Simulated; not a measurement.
## The substitutional impurity Sc_Zn in ZnS (F-43m) at charge +1

One charge state (+1) of a substitutional impurity in ZnS (F-43m), run in a cell of 54 host atoms with 1 Zn taken out and 1 Sc put in.

Method: plane-wave PAW DFT, r2SCAN; relaxation and single points of a defect supercell at fixed charge in a uniform background.

**1. The starting structure**

The cell holds 54 atoms: 26 Zn, 27 S and 1 Sc. Cell: a = 11.435 Å, b = 11.435 Å, c = 11.435 Å, α = 60.0°, β = 60.0°, γ = 60.0°. It derives from ZnS (space group F-43m). Nearest the centre at fractional (0.667, 0.333, 0.667): Sc47 at 0.00 Å, S22 at 2.33 Å, S40 at 2.33 Å, S24 at 2.33 Å, S28 at 2.33 Å, Zn43 at 3.81 Å, Zn35 at 3.81 Å, Zn11 at 3.81 Å. The cell carries charge +1.

Known beforehand: the electronic dielectric constant, 6.09, and the static one, 9.21, computed on the host (DFPT, PBEsol, on the r2SCAN cell), and a cell off the functional's own equilibrium shifts the ionic part.

The cell's shortest repeat is 11.4 Å.

**2. Geometry, r2SCAN**

Random displacements of about 0.05 Å break the site symmetry at the start, so that the relaxation can reach a distorted minimum if there is one. Forces are taken at one point at (¼, ¼, ¼). The cell holds 1 electron fewer than the neutral one, with a uniform background that keeps it neutral on the whole.

Input file qp1.relax/input.yaml:

```yaml
crystal:
  lattice:
    - [0.0, 8.08548368, 8.08548368]
    - [8.08548368, 0.0, 8.08548368]
    - [8.08548368, 8.08548368, 0.0]
  atoms:
    - { symbol: Zn, position: [0.0, 0.0, 0.0] }
    - { symbol: S, position: [0.25, 0.25, 0.25] }
    - { symbol: Zn, position: [0.0, 0.0, 0.33333333] }
    - { symbol: S, position: [0.25, 0.25, 0.58333333] }
    - { symbol: Zn, position: [0.0, 0.0, 0.66666667] }
    - { symbol: S, position: [0.25, 0.25, 0.91666667] }
    - { symbol: Zn, position: [0.0, 0.33333333, 0.0] }
    - { symbol: S, position: [0.25, 0.58333333, 0.25] }
    - { symbol: Zn, position: [0.0, 0.33333333, 0.33333333] }
    - { symbol: S, position: [0.25, 0.58333333, 0.58333333] }
    - { symbol: Zn, position: [0.0, 0.33333333, 0.66666667] }
    - { symbol: S, position: [0.25, 0.58333333, 0.91666667] }
    - { symbol: Zn, position: [0.0, 0.66666667, 0.0] }
    - { symbol: S, position: [0.25, 0.91666667, 0.25] }
    - { symbol: Zn, position: [0.0, 0.66666667, 0.33333333] }
    - { symbol: S, position: [0.25, 0.91666667, 0.58333333] }
    - { symbol: Zn, position: [0.0, 0.66666667, 0.66666667] }
    - { symbol: S, position: [0.25, 0.91666667, 0.91666667] }
    - { symbol: Zn, position: [0.33333333, 0.0, 0.0] }
    - { symbol: S, position: [0.58333333, 0.25, 0.25] }
    - { symbol: Zn, position: [0.33333333, 0.0, 0.33333333] }
    - { symbol: S, position: [0.58333333, 0.25, 0.58333333] }
    - { symbol: Zn, position: [0.33333333, 0.0, 0.66666667] }
    - { symbol: S, position: [0.58333333, 0.25, 0.91666667] }
    - { symbol: Zn, position: [0.33333333, 0.33333333, 0.0] }
    - { symbol: S, position: [0.58333333, 0.58333333, 0.25] }
    - { symbol: Zn, position: [0.33333333, 0.33333333, 0.33333333] }
    - { symbol: S, position: [0.58333333, 0.58333333, 0.58333333] }
    - { symbol: Zn, position: [0.33333333, 0.33333333, 0.66666667] }
    - { symbol: S, position: [0.58333333, 0.58333333, 0.91666667] }
    - { symbol: Zn, position: [0.33333333, 0.66666667, 0.0] }
    - { symbol: S, position: [0.58333333, 0.91666667, 0.25] }
    - { symbol: Zn, position: [0.33333333, 0.66666667, 0.33333333] }
    - { symbol: S, position: [0.58333333, 0.91666667, 0.58333333] }
    - { symbol: Zn, position: [0.33333333, 0.66666667, 0.66666667] }
    - { symbol: S, position: [0.58333333, 0.91666667, 0.91666667] }
    - { symbol: Zn, position: [0.66666667, 0.0, 0.0] }
    - { symbol: S, position: [0.91666667, 0.25, 0.25] }
    - { symbol: Zn, position: [0.66666667, 0.0, 0.33333333] }
    - { symbol: S, position: [0.91666667, 0.25, 0.58333333] }
    - { symbol: Zn, position: [0.66666667, 0.0, 0.66666667] }
    - { symbol: S, position: [0.91666667, 0.25, 0.91666667] }
    - { symbol: Zn, position: [0.66666667, 0.33333333, 0.0] }
    - { symbol: S, position: [0.91666667, 0.58333333, 0.25] }
    - { symbol: Zn, position: [0.66666667, 0.33333333, 0.33333333] }
    - { symbol: S, position: [0.91666667, 0.58333333, 0.58333333] }
    - { symbol: Sc, position: [0.66666667, 0.33333333, 0.66666667] }
    - { symbol: S, position: [0.91666667, 0.58333333, 0.91666667] }
    - { symbol: Zn, position: [0.66666667, 0.66666667, 0.0] }
    - { symbol: S, position: [0.91666667, 0.91666667, 0.25] }
    - { symbol: Zn, position: [0.66666667, 0.66666667, 0.33333333] }
    - { symbol: S, position: [0.91666667, 0.91666667, 0.58333333] }
    - { symbol: Zn, position: [0.66666667, 0.66666667, 0.66666667] }
    - { symbol: S, position: [0.91666667, 0.91666667, 0.91666667] }
  host:
    repeats: [3, 3, 3]
    atoms:
      - { symbol: Zn, position: [0.0, 0.0, 0.0] }
      - { symbol: S, position: [0.75, 0.75, 0.75] }
total_charge: 1
basis:
  ecutwfc: 500
  xc_grid: 2
hamiltonian:
  xc: r2scan
  pseudopotentials: { kind: paw, paw: { folder: soft_1 } }
kpoints:
  mp_grid: { grid: [1, 1, 1], shift: [0.25, 0.25, 0.25] }
scf:
  occupations: { method: fixed }
  max_iter: 80
output:
  forces: true
  charged_corrections:
    epsilon: 6.09
    static_epsilon: 9.21
    defect_position: [0.666667, 0.333333, 0.666667]
relax:
  f_tol: 0.02
  max_steps: 80
  random_displacement: { amplitude: 0.05, seed: 8389 }
checkpoint:
  write: "../qp1.relax.run"
  compress: false
  write_wavefunctions: true
  write_every: 100000
```

The run is started by

```sh
> dft run input.yaml --threads 4 --pin off --max-ram 15073MiB --backend cpu --events-out ev --progress --plain --runs-dir out
```

Numbers of over 12 decimals in the logs are rounded to 6 here.

Output:

```text
[... repeated set-up lines and file paths are left out, and long positions are rounded to six places ...]
Engine: dft, aarch64-unknown-linux-gnu
Pseudopotentials: kind: paw
Pseudopotential: Zn, paw, valence charge 12, recommended cutoff 500 eV (meta_gga), soft_1/Zn.paw
Pseudopotential: S, paw, valence charge 6, recommended cutoff 500 eV (meta_gga), soft_1/S.paw
Pseudopotential: Sc, paw, valence charge 11, recommended cutoff 500 eV (meta_gga), soft_1/Sc.paw
Functional definition: r2SCAN
  parameter k0 = 0.174
  parameter k1 = 0.065
  parameter a1 = 4.9479
  exchange = r2scan_x(k0 = k0, k1 = k1, a1 = a1)
  correlation = r2scan_c
Crystal: 54 atoms, lattice volume = 1057.178 Å³
Basis set: ecut = 500 eV, 26813 PW (Γ), exchange–correlation on 180×180×180 points (8 copies of the dense FFT grid, shifted against one another)
Bands: 296, of which v1, the nominal top of the filled ones, is band 242 counted from 1 (241 counted from 0)
Symmetry: 1 space group operations
k-points: 1
Non-local potential: Zn, projectors of the file, l = 0: 2, l = 1: 2, l = 2: 3, l = 3: 1
Non-local potential: S, projectors of the file, l = 0: 2, l = 1: 2, l = 2: 1
Non-local potential: Sc, projectors of the file, l = 0: 3, l = 1: 2, l = 2: 3, l = 3: 1
PAW form: soft (Blöchl's): semilocal exchange-correlation on the pseudo side does not see the compensation charge
PAW frozen core: Zn, regenerated for the run's functional (the file was generated under x = pbe(κ = 0.804, μ = 0.219515), c = pbe(β = 0.066725))
PAW frozen core: S, regenerated for the run's functional (the file was generated under x = pbe(κ = 0.804, μ = 0.219515), c = pbe(β = 0.066725))
PAW frozen core: Sc, regenerated for the run's functional (the file was generated under x = pbe(κ = 0.804, μ = 0.219515), c = pbe(β = 0.066725))
PAW one-centre angular grid: Zn, 590 points (default); XC on 160 Gauss nodes
PAW one-centre angular grid: S, 302 points (default); XC on 160 Gauss nodes
PAW one-centre angular grid: Sc, 590 points (default); XC on 224 Gauss nodes
Initial density: superposition of atomic densities (chi_scale 0.1, normalization cell, long waves kept (reshape's long-wave potential 0.06 eV rms))
Initial wavefunctions: pseudopotential atomic-orbital guess
Functional: x = r2scan, c = r2scan; τ floored in thin density (d = 2e-4 eV/Å³)
SCF iter   1: F=—  HF=-113127.740048 eV  |F-HF|=—  |Δ(HF+E_count)|=         —  Δρ=6.14e-2  dr2=2.64e1  dr2_τ=5.19e-1  ethr=3.10e-3  ⟨swp⟩=5.0  Hψ=1073  notcnv=0  defer=52
preconditioner: auto → Resta (q_TF=auto, 2.395 Å⁻¹)  ε∞=5.7  [insulator: Δε(μ)=1.530 eV  Ē_g=11.554 eV  n_scr=258 (ndim 8)  ℏωp=24.9 eV  f_vac=0.000  ε∞_Penn≈5.7]
SCF iter   2: F=—  HF=-113123.703792 eV  |F-HF|=—  |Δ(HF+E_count)|=    4.04e0  Δρ=1.98e-2  dr2=3.71e0  dr2_τ=1.09e-1  ethr=3.10e-3  ⟨swp⟩=4.0  Hψ=578  notcnv=0  defer=48
SCF iter   3: F=—  HF=-113123.699954 eV  |F-HF|=—  |Δ(HF+E_count)|=   3.84e-3  Δρ=1.35e-2  dr2=1.46e0  dr2_τ=1.66e-2  ethr=7.67e-4  ⟨swp⟩=2.0  Hψ=540  notcnv=0  defer=48
SCF iter   4: F=—  HF=-113123.756992 eV  |F-HF|=—  |Δ(HF+E_count)|=   5.70e-2  Δρ=5.35e-3  dr2=2.00e-1  dr2_τ=5.50e-3  ethr=3.02e-4  ⟨swp⟩=2.0  Hψ=487  notcnv=0  defer=52
SCF iter   5: F=—  HF=-113123.759994 eV  |F-HF|=—  |Δ(HF+E_count)|=   3.00e-3  Δρ=1.52e-3  dr2=3.32e-2  dr2_τ=1.78e-3  ethr=4.12e-5  ⟨swp⟩=4.0  Hψ=571  notcnv=0  defer=52
SCF iter   6: F=—  HF=-113123.762192 eV  |F-HF|=—  |Δ(HF+E_count)|=   2.20e-3  Δρ=5.07e-4  dr2=2.97e-3  dr2_τ=7.33e-5  ethr=6.86e-6  ⟨swp⟩=3.0  Hψ=493  notcnv=0  defer=52
SCF iter   7: F=—  HF=-113123.763397 eV  |F-HF|=—  |Δ(HF+E_count)|=   1.20e-3  Δρ=2.63e-4  dr2=5.37e-4  dr2_τ=6.66e-6  ethr=6.14e-7  ⟨swp⟩=3.0  Hψ=494  notcnv=0  defer=52
SCF iter   8: F=—  HF=-113123.763489 eV  |F-HF|=—  |Δ(HF+E_count)|=   9.25e-5  Δρ=2.46e-4  dr2=3.30e-4  dr2_τ=3.79e-6  ethr=1.11e-7  ⟨swp⟩=2.0  Hψ=507  notcnv=0  defer=52
SCF iter   9: F=—  HF=-113123.763309 eV  |F-HF|=—  |Δ(HF+E_count)|=   1.80e-4  Δρ=5.03e-5  dr2=1.32e-5  dr2_τ=1.60e-7  ethr=6.81e-8  ⟨swp⟩=2.0  Hψ=459  notcnv=0  defer=52
SCF iter  10: F=-113123.763315 eV  HF=-113123.763314 eV  |F-HF|=6.45e-8  |Δ(HF+E_count)|=   5.73e-6  Δρ=6.72e-6  dr2=3.25e-7  dr2_τ=2.17e-8  ethr=2.07e-9  ⟨swp⟩=5.0  Hψ=1083  notcnv=0
SCF 1 converged in 10 iterations: F = -113123.763315 eV  dr2 = 3.25e-7
  greatest PAW one-centre occupation: 0.998 electrons in one spin orbital (limit 2), on the Sc atom at site 46 (counted from 0), in its partial waves of l = 0
relax step   1: F+E_penalty+E_count = -113123.76331453 eV  Δ(F+E_penalty+E_count) = +0.000e0 eV  max|allowed force component| = 1.239e0 eV/Å  Δτ_max = 0.0000 Å  (10 SCF iters, dr2 threshold 1.00e-5 eV, accepted)
[... the SCF cycles and remarks between the steps are left out from here to the last step ...]
relax step   2: F+E_penalty+E_count = -113124.48295943 eV  Δ(F+E_penalty+E_count) = -7.196e-1 eV  max|allowed force component| = 3.555e-1 eV/Å  Δτ_max = 0.1143 Å  (6 SCF iters, dr2 threshold 9.59e-5 eV, accepted)
relax step   3: F+E_penalty+E_count = -113124.62443304 eV  Δ(F+E_penalty+E_count) = -1.415e-1 eV  max|allowed force component| = 5.546e-2 eV/Å  Δτ_max = 0.0660 Å  (7 SCF iters, dr2 threshold 7.90e-6 eV, accepted)
SCF iter   1: F=—  HF=-113124.618559 eV  |F-HF|=—  |Δ(HF+E_count)|=         —  Δρ=6.81e-4  dr2=4.26e-3  dr2_τ=9.82e-3  ethr=9.14e-6  ⟨swp⟩=5.0  Hψ=707  notcnv=0  defer=52
SCF iter   2: F=—  HF=-113124.627429 eV  |F-HF|=—  |Δ(HF+E_count)|=   8.87e-3  Δρ=3.49e-4  dr2=6.76e-4  dr2_τ=2.43e-5  ethr=8.80e-7  ⟨swp⟩=2.0  Hψ=566  notcnv=0  defer=52
SCF iter   3: F=—  HF=-113124.627507 eV  |F-HF|=—  |Δ(HF+E_count)|=   7.87e-5  Δρ=1.20e-4  dr2=1.28e-4  dr2_τ=2.69e-6  ethr=1.40e-7  ⟨swp⟩=3.0  Hψ=556  notcnv=0  defer=52
SCF iter   4: F=—  HF=-113124.627540 eV  |F-HF|=—  |Δ(HF+E_count)|=   3.26e-5  Δρ=6.11e-5  dr2=2.84e-5  dr2_τ=2.68e-7  ethr=2.64e-8  ⟨swp⟩=2.0  Hψ=459  notcnv=0  defer=48
SCF iter   5: F=—  HF=-113124.628180 eV  |F-HF|=—  |Δ(HF+E_count)|=   6.40e-4  Δρ=1.82e-5  dr2=6.40e-6  dr2_τ=7.04e-8  ethr=5.87e-9  ⟨swp⟩=2.0  Hψ=459  notcnv=0  defer=48
SCF iter   6: F=—  HF=-113124.628180 eV  |F-HF|=—  |Δ(HF+E_count)|=   4.55e-7  Δρ=4.53e-6  dr2=3.07e-7  dr2_τ=6.40e-9  ethr=1.32e-9  ⟨swp⟩=2.0  Hψ=482  notcnv=0  defer=48
SCF iter   7: F=-113124.628180 eV  HF=-113124.628180 eV  |F-HF|=2.09e-8  |Δ(HF+E_count)|=   8.62e-8  Δρ=1.83e-6  dr2=3.63e-8  dr2_τ=1.47e-9  ethr=2.07e-11  ⟨swp⟩=5.0  Hψ=1180  notcnv=0
SCF 4 converged in 7 iterations: F = -113124.628180 eV  dr2 = 3.63e-8
relax step   4: F+E_penalty+E_count = -113124.62817957 eV  Δ(F+E_penalty+E_count) = -3.747e-3 eV  max|allowed force component| = 1.225e-2 eV/Å  Δτ_max = 0.0104 Å  (7 SCF iters, accepted)
NSCF: frozen V_eff on 1 k-points
the band table was solved once a step of the walk had ended and its energy, with any forces and stress, was formed, with the checks that follow a solve (1322 applications of the Hamiltonian). They found nothing against the state; [...]
iter 1 solved again at ethr=7.46e-12 eV; its pass at ethr=3.10e-3 eV (dr2=3.61e-8 eV) is discarded
SCF iter   1: F=—  HF=-113124.628180 eV  |F-HF|=—  |Δ(HF+E_count)|=         —  Δρ=1.83e-6  dr2=3.63e-8  dr2_τ=1.46e-9  ethr=7.46e-12  ⟨swp⟩=1.0  Hψ=824  notcnv=0
SCF iter   2: F=-113124.628180 eV  HF=-113124.628180 eV  |F-HF|=9.60e-10  |Δ(HF+E_count)|=   2.72e-9  Δρ=9.73e-7  dr2=1.19e-8  dr2_τ=1.82e-10  ethr=7.46e-12  ⟨swp⟩=4.0  Hψ=825  notcnv=0
SCF 5 converged in 2 iterations: F = -113124.628180 eV  dr2 = 1.19e-8
NSCF: frozen V_eff on 1 k-points
the band table was solved once a step of the walk had ended and its energy, with any forces and stress, was formed, with the checks that follow a solve (911 applications of the Hamiltonian). They found nothing against the state; [...]
SCF converged after 2 iterations
Free energy (F): -113124.628180 eV
Harris-Foulkes:  -113124.628180 eV  (|F-HF|=9.60e-10)
Internal energy: -113124.628180 eV  (E = F + TS)
E sigma→0 (E₀):  -113124.628180 eV
Fermi energy:    5.617764 eV
--- Per-component energies (eV) ---
  E_band       = -207.955589
  E_kinetic    = 6864.057099
  E_local      = -60129.601879  (includes V_loc(G=0)·N_el)
  E_nonlocal   = 22551.484611
  E_hartree    = 22981.421807
  E_xc         = -4164.670470
  E_vxc        = -3850.222326  (∫ρ·V_xc dr)
  E_paw        = -67482.436804  (= ΣΔE_a)
  E_vpaw       = -11794.860918  (= ΣTr[D̂ρ^β])
  E_aug_tail   = 0.001837  (compensation charges beyond the density's cutoff)
  E_vtau       = 188.347391  (kinetic-family band-sum trace: ∫τ·v_τ [+ j·A + Jᵃ·Aᵃ] dr)
  E_ewald      = -33736.934150
  E_core_change = -7.950231  (= ΣΔE_core)
  E_smearing   = -0.000000  (= −TS)
  E_closure    = -0.000000  (closes the sum)
  E_deformation_potential = 12.082321  (in the stress; not in F)
  Σ components = -113124.628180   (vs F -113124.628180, Δ=0.00e0)
--- Forces (eV/Å), atoms counted from 1 ---
  atom   1  Zn     0.00131624     0.00405109    -0.00326732
  atom   2  S     -0.00607054    -0.00138882     0.00303607
  [... 8 atoms left out ...]
  atom  11  Zn    -0.00712386     0.00185059    -0.00349330
  [... 10 atoms left out ...]
  atom  22  S      0.00523374    -0.00001642     0.00227727
  [... 1 atom left out ...]
  atom  24  S     -0.00085418    -0.00437796     0.00275865
  atom  25  Zn    -0.00069442     0.00647502    -0.00299564
  [... 2 atoms left out ...]
  atom  28  S     -0.00086879    -0.00153011    -0.00008914
  [... 6 atoms left out ...]
  atom  35  Zn    -0.00363578     0.00310401    -0.00248359
  [... 4 atoms left out ...]
  atom  40  S     -0.00173961    -0.00472658     0.00154145
  [... 2 atoms left out ...]
  atom  43  Zn     0.00133025     0.00597010    -0.00717267
  [... 3 atoms left out ...]
  atom  47  Sc     0.00749949     0.00728969     0.00214133
  [... 5 atoms left out ...]
  atom  53  Zn     0.00122360     0.00334953    -0.00178414
  [... 1 atom left out ...]
  max |Σ_I F_I| component: 1.40e-3 eV/Å
--- Charged-cell corrections in eV (Makov–Payne, q = +1.000 e, ε = 9.210) ---
  F (periodic)     = -113124.628180  (uncorrected; the corrections below are reported, never added to it)
  E_corr1          = +0.221642  (monopole, q²α_M/2εL)
  F Makov-Payne    = -113124.406537  (F + E_corr1; no measured alignment; for a localised charge, not one spread in a band: unchecked)
  no potential alignment in this run, which stands beside a crystal: run the host's input off dft write-host-input, and read the two finished runs by dft place-levels (neither reads a slab, a wire or a sheet, whose cell leaves a vacuum)
--- Band table (eV) ---
  k-point 0: bands = ["-45.4960", "-23.1897", "-23.1648", "-23.1647", [... 288 left out ...] "12.7811", "12.7826", "12.8012", "12.8030"]
--- Relaxed structure (4 steps of the walk, 4 accepted, 0 SCFs on fresh bases) ---
  F+E_penalty+E_count = -113124.62817957 eV   max|allowed force component| = 1.225e-2 eV/Å
  atoms:
    - { symbol: Zn, position: [0.000796, -0.002044, 0.000186] }
    - { symbol: S, position: [0.251091, 0.248493, 0.250573] }
    [... 8 atoms left out ...]
    - { symbol: Zn, position: [0.004347, 0.333605, 0.668066] }
    [... 10 atoms left out ...]
    - { symbol: S, position: [0.581596, 0.246990, 0.581320] }
    [... 1 atom left out ...]
    - { symbol: S, position: [0.579527, 0.244430, 0.928925] }
    - { symbol: Zn, position: [0.326359, 0.333829, 0.003029] }
    [... 2 atoms left out ...]
    - { symbol: S, position: [0.579415, 0.594591, 0.578858] }
    [... 6 atoms left out ...]
    - { symbol: Zn, position: [0.326221, 0.668988, 0.668066] }
    [... 4 atoms left out ...]
    - { symbol: S, position: [0.929441, 0.244513, 0.579007] }
    [... 2 atoms left out ...]
    - { symbol: Zn, position: [0.668519, 0.333654, 0.003694] }
    [... 3 atoms left out ...]
    - { symbol: Sc, position: [0.668927, 0.334060, 0.668349] }
    [... 5 atoms left out ...]
    - { symbol: Zn, position: [0.668409, 0.669706, 0.667693] }
    [... 1 atom left out ...]
```

Run time: 2.1 min. Hardware: 4 threads of Arm Neoverse V2, shared host; peak memory 2.9 GiB; 7.9 min of CPU time.

The steps of the relaxation:

```
step  energy less that of the first step (eV)  largest force component (eV/Å)
   1                                   0.0000                          1.2390
   2                                  -0.7196                          0.3555
   3                                  -0.8611                          0.0555
   4                                  -0.8649                          0.0122
```

The atoms that moved most (Å, from the sites as typed, ahead of the random displacement, the mean shift of all atoms taken out):

```
atom      dx      dy      dz  length
 S28   0.064  -0.071   0.064   0.116
 S24   0.064   0.065  -0.071   0.115
 S40  -0.070   0.065   0.064   0.115
Zn37  -0.036   0.039  -0.049   0.072
Zn35   0.040  -0.050  -0.034   0.072
Zn51  -0.035  -0.049   0.038   0.072
 Zn9  -0.049  -0.035   0.038   0.071
 Zn5  -0.050   0.035  -0.035   0.071
```

The largest force component ends at 0.0122 eV/Å, within the tolerance of 0.02 eV/Å. The energy fell by 0.86 eV, counted from the randomly displaced start.

Neighbours of Sc47 at the end:

```
atom  distance (Å)
 S40         2.433
 S28         2.433
 S24         2.433
 S22         2.441
Zn43         3.830
Zn11         3.831
Zn53         3.831
Zn25         3.873
 Zn5         3.873
 Zn9         3.874
Zn51         3.874
Zn37         3.875
Zn35         3.875
Zn41         3.899
Zn45         3.900
Zn29         3.903
```

(Part 1 of 2 ends here.)

[Logs are printed without paths, hosts, clocks, repeated set-up lines and the standing remarks that a program may print on its own settings, such as how far it seeks lower states.]

[Hosts, paths, dates, database ids (printed as entryN), source tags and the programs' standing remarks are cut or masked in the printed files.]

[A defect's name tells the site on which it was built; relaxed atoms can leave that site.]

[For some hosts the program warned that the k-mesh of the response run may be too coarse for force constants and the static dielectric constant; such warnings are not shown here.]
